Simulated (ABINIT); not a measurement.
Records of electronic-structure calculations. Some values are withheld and marked by numbers in brackets.

### HfO2 (Fm-3m): Raman and infrared activity

It takes space group Fm-3m (No. 225, cubic). The conventional cell has a = 4.962 Å, b = 4.962 Å, c = 4.962 Å, α = 90.00°, β = 90.00°, γ = 90.00°. Nearest to Hf lie 8 O at 2.15 Å. Nearest to O lie 4 Hf at 2.15 Å. Farther neighbours and most contacts between anions are not listed.

- method: DFT LDA, scalar-relativistic, plane waves, PseudoDojo norm-conserving pseudopotentials
- program: ABINIT 10.8.3
- settings of one run: cutoff 36 Ha, 6×6×6 k-mesh, nonlocal form Legendre, fixed occupations, q point (0, 0, 0), field response on, Raman on, tolvrs 1.00e-10
- notes: The program’s warnings: input ival=0 not equal disk file ival=12
. The base run prints -1.2 GPa, mostly the error of a finite basis; the relaxation, with a smoothed and higher cutoff, had brought the cell to rest. These are harmonic frequencies at zero temperature: anharmonic shifts and linewidths and thermal expansion are left out. Spin-orbit coupling is left out, which can matter for the heavy elements here.
- space group after relaxation: Fm-3m
- volume per atom: 10.2 Å³
- highest optical zone-centre mode (no LO-TO term): [1]
- lowest optical zone-centre mode: 258.7 cm⁻¹
- highest mode moved by the LO-TO term: [2]
- mean high-frequency dielectric constant: 5.23
- largest Born charge in size (third of the trace): 5.55 e
- mean static dielectric constant: 32.5
- imaginary optical modes at the zone centre (no q mesh in this session): none

Fill in the bracketed values.

[1] highest optical zone-centre mode (no LO-TO term) (HfO2): 611.0 cm⁻¹. The largest Raman activity of HfO2 (Fm-3m) lies at 611 cm⁻¹ and the strongest infrared line at 259 cm⁻¹ (transverse modes).
[2] highest mode moved by the LO-TO term (HfO2): 645.2 cm⁻¹. Along the directions run, the highest mode that the macroscopic field moves lies at 645 cm⁻¹.

Wall times in the study that this comes from, which may hold more runs than are used here (ABINIT, LDA, HfO2, 3 atoms), on shared hosts:

| run | k-mesh | cutoff | hardware | runs | wall time |
| --- | --- | --- | --- | --- | --- |
| single point | 6×6×6 | 36 Ha | 4 MPI ranks of Arm Neoverse V2 | 2 | 8.4 to 9.2 s each |
| relax cell and atoms | 6×6×6 | 44 Ha | 4 MPI ranks of Arm Neoverse V2 | 1 | 37 s |
| non-self-consistent bands | 8×8×8 | 36 Ha | 4 MPI ranks of Arm Neoverse V2 | 1 | 7 s |
| zone-centre linear response | 6×6×6 | 36 Ha | 4 MPI ranks of Arm Neoverse V2 | 1 | 14 min |
| zone-centre analysis | 6×6×6 | 36 Ha | 1 thread of Arm Neoverse V2 | 1 | 1.1 s |

Each time is that of one step. Some steps read the files of earlier runs, which need not all be listed here.

[Hosts, paths, dates, database ids (printed as entryN), source tags and the programs' standing remarks are cut or masked in the printed files.]
